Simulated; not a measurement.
# H_i (6-fold void) in MgH2 (Pbcn), charge −1, part 2 of 2

Aim: the structure, spin and electronic states of H_i (6-fold void) in MgH2 (Pbcn) with charge −1. The model is a cell of 24 host atoms with 1 H put in.

Plane-wave PAW DFT, PBEsol; relaxation and single points of a defect supercell at fixed charge in a uniform background.

So far: Starting point; Relaxing the atoms, PBEsol.

**3. Single point**

Level of this step: plane-wave PAW DFT, PBEsol; single point of a charged defect supercell on the structure relaxed with PBEsol; PAW set soft_1.

This run also reports how far each state near the gap is spread.

The input, qm1.point/input.yaml:

```yaml
crystal:
  checkpoint: "../qm1.relax.run"
  host: checkpoint
total_charge: -1
basis:
  ecutwfc: 420
  xc_grid: 2
hamiltonian:
  xc: pbesol
  pseudopotentials: { kind: paw, paw: { folder: soft_1 }, xc_functional: pbe }
kpoints:
  mp_grid: { grid: [2, 2, 2], shift: [0.5, 0.5, 0.5] }
scf:
  occupations: { method: fixed }
  max_iter: 100
output:
  forces: true
  eigenvalues: true
  charged_corrections:
    epsilon: [4.22, 4.33, 4.33]
    static_epsilon: [11.82, 11.39, 11.84]
    defect_position: [0.81216, 0.93784, 0.06216]
  eigenstates: { localisation: true }
  populations: true
  band_densities: [{ bands: [v1, v1] }, { bands: [c1, c1] }]
  write_density: true
  write_potential: true
  volumetric_format: npy
checkpoint:
  read: "../qm1.relax.run"
  write: "../qm1.point.run"
  compress: false
  write_wavefunctions: false
  write_every: 100000
```

Run with:

```sh
$ dft run input.yaml --threads 4 --pin off --max-ram 15073MiB --backend cpu --events-out ev --progress --plain --runs-dir out
```

Numbers of over 12 decimals in the logs are rounded to 6 here.

What it wrote:

```text
[...]
crystal.checkpoint: the structure is that of <dir>, a `relax` run, at its step 10: its result, under pbesol at a charge of -1 e; 25 atoms read, 0 with a starting moment; crystal.structure_sha256 for this input is
[...]
Crystal: 25 atoms, lattice volume = 236.293 Å³
Basis set: ecut = 420 eV, 4601 PW (Γ), exchange–correlation on 100×90×96 points (8 copies of the dense FFT grid, shifted against one another)
Bands: 74, of which v1, the nominal top of the filled ones, is band 49 counted from 1 (48 counted from 0)
Symmetry: 1 space group operations
[...]
k-points: 4 of 8 (time reversal used)
[...]
SCF iter   1: F=—  HF=-15561.032594 eV  |F-HF|=—  |Δ(HF+E_count)|=         —  Δρ=8.25e-7  dr2=1.43e-9  ethr=4.63e-12  ⟨swp⟩=3.0  Hψ=714  notcnv=0
[...]
SCF iter   2: F=-15561.032594 eV  HF=-15561.032594 eV  |F-HF|=1.60e-10  |Δ(HF+E_count)|=  5.64e-11  Δρ=4.47e-7  dr2=5.21e-10  ethr=1.46e-12  ⟨swp⟩=6.0  Hψ=1119  notcnv=0
SCF 1 converged in 2 iterations: F = -15561.032594 eV  dr2 = 5.21e-10
[...]
SCF converged after 2 iterations
Free energy (F): -15561.032594 eV
[...]
Internal energy: -15561.032594 eV  (E = F + TS)
E sigma→0 (E₀):  -15561.032594 eV
Fermi energy:    3.414719 eV
[...]
--- Forces (eV/Å), atoms counted from 1 ---
  atom   1  Mg     0.00001609    -0.00124226     0.00026670
  atom   2  Mg     0.00068695     0.00030593    -0.00094727
  atom   3  Mg     0.00034632     0.00187306     0.00103380
  [... 3 atoms left out ...]
  atom   7  Mg     0.00022805    -0.00005216    -0.00011386
  [... 2 atoms left out ...]
  atom  10  H     -0.00050000    -0.00142788     0.00025934
  [... 3 atoms left out ...]
  atom  14  H     -0.00036235    -0.00032803     0.00112541
  [... 1 atom left out ...]
  atom  16  H     -0.00160465    -0.00089437    -0.00144880
  atom  17  H     -0.00040658     0.00000498     0.00068903
  [... 6 atoms left out ...]
  atom  24  H      0.00076398     0.00000020     0.00015835
  atom  25  H      0.00123382    -0.00114732    -0.00176816
  max |Σ_I F_I| component: 8.26e-6 eV/Å
[...]
F Makov-Payne    = n/a  (the rows are of the electrons' constant alone; dft place-levels tells what screens the charge)
[...]
--- Band table (eV) ---
[...]
[... further k-points left out ...]
--- Löwdin populations: 25 sites ---
  site symbol       q [e]
     0     Mg      8.5828
     1     Mg      8.5863
     2     Mg      8.5873
  [... 3 atoms left out ...]
     6     Mg      8.5857
  [... 2 atoms left out ...]
     9      H      1.6652
  [... 3 atoms left out ...]
    13      H      1.6698
  [... 1 atom left out ...]
    15      H      1.6601
    16      H      1.6730
  [... 6 atoms left out ...]
    23      H      1.6755
    24      H      1.6949
  spilling = 0.008822 (of n_electrons = 98.000000)
--- Band densities, each state counted as filled ---
  window                                       electrons  max residual (eV)  cut levels
  bands: [v1, v1]                               2.000000             3.4e-9           0
  bands: [c1, c1]                               2.000000             6.4e-5           0
```

It took 1.4 s on 4 threads of Arm Neoverse V2, shared host; peak memory 0.58 GiB.

From eigenstates.tsv, first k-point; energies on the run's zero. The participation number counts the atoms that a state is spread over, of 25; bands count from 0.

| spin | band | energy (eV) | occupation | participation | largest share on | share |
| --- | --- | --- | --- | --- | --- | --- |
| both | 43 | 0.725 | 2.00 | 16.8 | H22 | 0.11 |
| both | 44 | 1.120 | 2.00 | 19.1 | H15 | 0.09 |
| both | 45 | 1.744 | 2.00 | 16.8 | H18 | 0.11 |
| both | 46 | 1.954 | 2.00 | 16.1 | H10 | 0.12 |
| both | 47 | 2.250 | 2.00 | 15.8 | H23 | 0.10 |
| both | 48 | 3.415 | 2.00 | 9.7 | H25 | 0.21 |
| both | 49 | 6.482 | 0.00 | 23.4 | Mg1 | 0.05 |
| both | 50 | 7.059 | 0.00 | 20.3 | Mg5 | 0.09 |
| both | 51 | 7.389 | 0.00 | 21.3 | H12 | 0.09 |
| both | 52 | 7.604 | 0.00 | 22.6 | H9 | 0.08 |
| both | 53 | 7.990 | 0.00 | 21.6 | H22 | 0.08 |

Under PBEsol at the first k-point of a 2×2×2 shifted mesh, the highest filled state is spread over 10 of 25 atoms, and the lowest empty one, 3.07 eV above it, is spread over 23 of 25 atoms.

Löwdin populations of the atoms near the centre, and their excess over far atoms of the same element, which can also hold differences between inequivalent host sites (the log counts sites from 0):

| atom | distance from the centre (Å) | electrons | excess |
| --- | --- | --- | --- |
| H25 | 0.86 | 1.695 | 0.023 |
| H24 | 1.93 | 1.676 | 0.004 |
| H17 | 1.94 | 1.673 | 0.001 |
| Mg1 | 2.05 | 8.583 | 0.007 |
| Mg2 | 2.07 | 8.586 | 0.011 |
| H16 | 2.10 | 1.660 | -0.012 |
| H10 | 2.22 | 1.665 | -0.007 |
| Mg7 | 2.53 | 8.586 | 0.010 |

Smooth density of the highest filled band in the ac plane at fractional y = 0.938, through the centre, with atoms of H within 0.45 Å of it.

Ten steps, logarithmic in the rise over the least value, from '0' (0.00 Å⁻³) to '9' (0.25 Å⁻³), each cell a mean:
```
00000001121146899742
00000001233124678652
00000001133212455541
00111111122210122210
32111111111110000123
54321111111100000245
65421011110000000245
66531001110000000135
55432000011110000023
33332100011121100012
22211111111123210011
33211233221113321112
45531234421001221113
46763234431000000012
35775224431022210002
23565322320245432001
01333311210357764200
00112111100368986420
00000001110258998631
```
Columns run along a (7.3 Å), rows up along c (7.0 Å). Atoms in or near the plane, at fractional coordinates: H at (0.14, 0.25), H at (0.53, 0.87), H at (0.71, 0.40), H at (0.72, 0.99).

Smooth density of the lowest empty band in the ac plane at fractional y = 0.938, through the centre, with atoms of H within 0.45 Å of it.

Ten steps, logarithmic in the rise over the least value, from '0' (0.19 × 1e-2 Å⁻³) to '9' (2.40 × 1e-2 Å⁻³), each cell a mean:
```
66666554567766555456
77877653046776654456
78888765347777776557
78888776667888887766
78888776778888888876
77888766788888889887
77777766788988888888
87667666788887778888
76666666778877677787
66556666777765567777
65456677777764578887
75346677888776788998
87556778888877789999
98767788888887789999
98777888788887778999
87546888877887767889
76404789887777766677
65423578888777765556
55544556788766765445
```
Columns run along a (7.3 Å), rows up along c (7.0 Å). Atoms in or near the plane, at fractional coordinates: H at (0.14, 0.25), H at (0.53, 0.87), H at (0.71, 0.40), H at (0.72, 0.99).

Electrostatic potential energy in the ac plane at fractional y = 0.938, through the centre, with atoms of H within 0.45 Å of it. With pseudopotentials it is smooth inside the atoms' cores, unlike the true potential.

Values in eV, 10 rows by 16 columns, each cell a mean:
```
 7.0  7.1  7.2  6.9  6.6  6.7  5.9  0.9 -0.4  4.2  5.6  4.7  0.9  4.1  5.8  6.5
 5.0  6.1  6.4  5.6  4.0  3.0  3.7  1.7 -4.9 -1.0  5.0  5.6  5.4  4.4  3.5  3.7
 3.4  5.0  6.0  5.5  2.9 -1.1 -3.7 -0.3  3.3  4.9  5.9  6.1  5.8  5.2  3.8  2.6
 4.0  5.4  6.7  6.8  5.5  2.1 -2.9 -3.9  0.4  4.4  6.5  7.1  7.0  6.8  6.3  4.7
 6.8  6.9  7.5  7.6  7.5  6.5  4.3  2.4  2.4  4.1  6.0  7.2  7.5  7.4  7.4  7.4
 7.4  7.5  7.5  7.3  6.9  6.8  6.5  5.8  5.2  4.3  1.5  2.5  6.4  6.7  6.6  7.0
 5.0  1.3  2.2  5.5  4.2  2.7  3.0  4.5  5.3  5.1  3.1  0.0  4.1  5.6  5.0  5.0
 4.1 -1.3 -7.4 -2.2  2.9 -1.1 -5.5 -2.8  2.3  5.0  5.8  5.8  5.9  5.9  5.0  4.1
 5.5  5.8  4.5  3.8  5.2  2.8 -2.7 -5.5 -1.3  3.5  5.7  6.2  7.0  7.2  6.7  6.0
 7.2  7.1  7.3  7.5  7.4  6.7  4.6  2.3  1.8  3.6  4.7 -0.8  0.1  6.7  7.5  7.5
```
Columns run along a (7.3 Å; values clipped at the 3rd and 97th percentile), rows up along c (7.0 Å). Atoms in or near the plane, at fractional coordinates: H at (0.14, 0.25), H at (0.53, 0.87), H at (0.71, 0.40), H at (0.72, 0.99).

**4. A series in cutoff**

The input, qm1.s0/input.yaml:

```yaml
crystal:
  checkpoint: "../qm1.relax.run"
  host: checkpoint
total_charge: -1
basis:
  ecutwfc: 300
  xc_grid: 2
hamiltonian:
  xc: pbesol
  pseudopotentials: { kind: paw, paw: { folder: soft_1 }, xc_functional: pbe }
kpoints:
  mp_grid: { grid: [2, 2, 2], shift: [0.5, 0.5, 0.5] }
scf:
  occupations: { method: fixed }
  max_iter: 100
output:
  forces: true
  eigenvalues: true
  charged_corrections:
    epsilon: [4.22, 4.33, 4.33]
    static_epsilon: [11.82, 11.39, 11.84]
    defect_position: [0.81216, 0.93784, 0.06216]
checkpoint:
  write: "../qm1.s0.run"
  compress: false
  write_wavefunctions: false
  write_every: 100000
```

Single points on the same structure, on Arm Neoverse V2, shared host:

| setting | threads | energy less the last (eV) | largest force (eV/Å) | SCF cycles | time | peak memory (GiB) |
| --- | --- | --- | --- | --- | --- | --- |
| 300 | 4 | 0.5484 | 0.009 | 7 | 1.2 s | 0.45 |
| 380 | 4 | 0.0571 | 0.002 | 7 | 1.6 s | 0.53 |
| 460 | 4 | 0.0090 | 0.002 | 7 | 2 s | 0.63 |
| 600 | 4 | 0.0022 | 0.002 | 7 | 2.9 s | 0.80 |
| 700 | 4 | 0.0011 | 0.002 | 7 | 3.6 s | 0.95 |
| 800 | 4 | 0.0000 | 0.002 | 7 | 4.5 s | 1.1 |

**5. Summary of results**

```
charge                                                                 : −1
total moment                                                           : none, the run has no spin polarisation
energy gained in the first finished relaxation of this state as set up : 1.19 eV, from the start as set up
largest displacement from the places given at the start                : 0.86 Å
neighbours of H25                                                      : Mg 2.03, Mg 2.10, Mg 2.16, H 2.20, H 2.21, Mg 2.25 Å
highest filled state at the first k-point                              : spread over 10 of 25 atoms
lowest empty state at the first k-point                                : 3.07 eV above it, spread over 23 of 25 atoms
```

What this shows: At charge −1 the cell relaxes by 1.19 eV from its start (a figure that depends in part on that start) in its first finished relaxation; after the last one (PBEsol) atoms stand up to 0.86 Å from the places given at the start; at the first k-point the highest filled state is spread over 10 of 25 atoms and the lowest empty one lies 3.07 eV above it. The energy fell by 1.193 eV from the randomly displaced start; against the sites as typed, H25 ends farthest off, by 0.86 Å, once the mean shift is taken out. H25 ends 0.86 Å from where it was put, so the defect's name tells the start alone. What this leaves open: the images are only 6.6 Å apart; PBEsol makes the gap too small and tends to spread out bound carriers.

[Logs are printed without paths, hosts, clocks, repeated set-up lines and the standing remarks that a program may print on its own settings, such as how far it seeks lower states.]

[Hosts, paths, dates, database ids (printed as entryN), source tags and the programs' standing remarks are cut or masked in the printed files.]

[A defect's name tells the site on which it was built; relaxed atoms can leave that site.]

[For some hosts the program warned that the k-mesh of the response run may be too coarse for force constants and the static dielectric constant; such warnings are not shown here.]
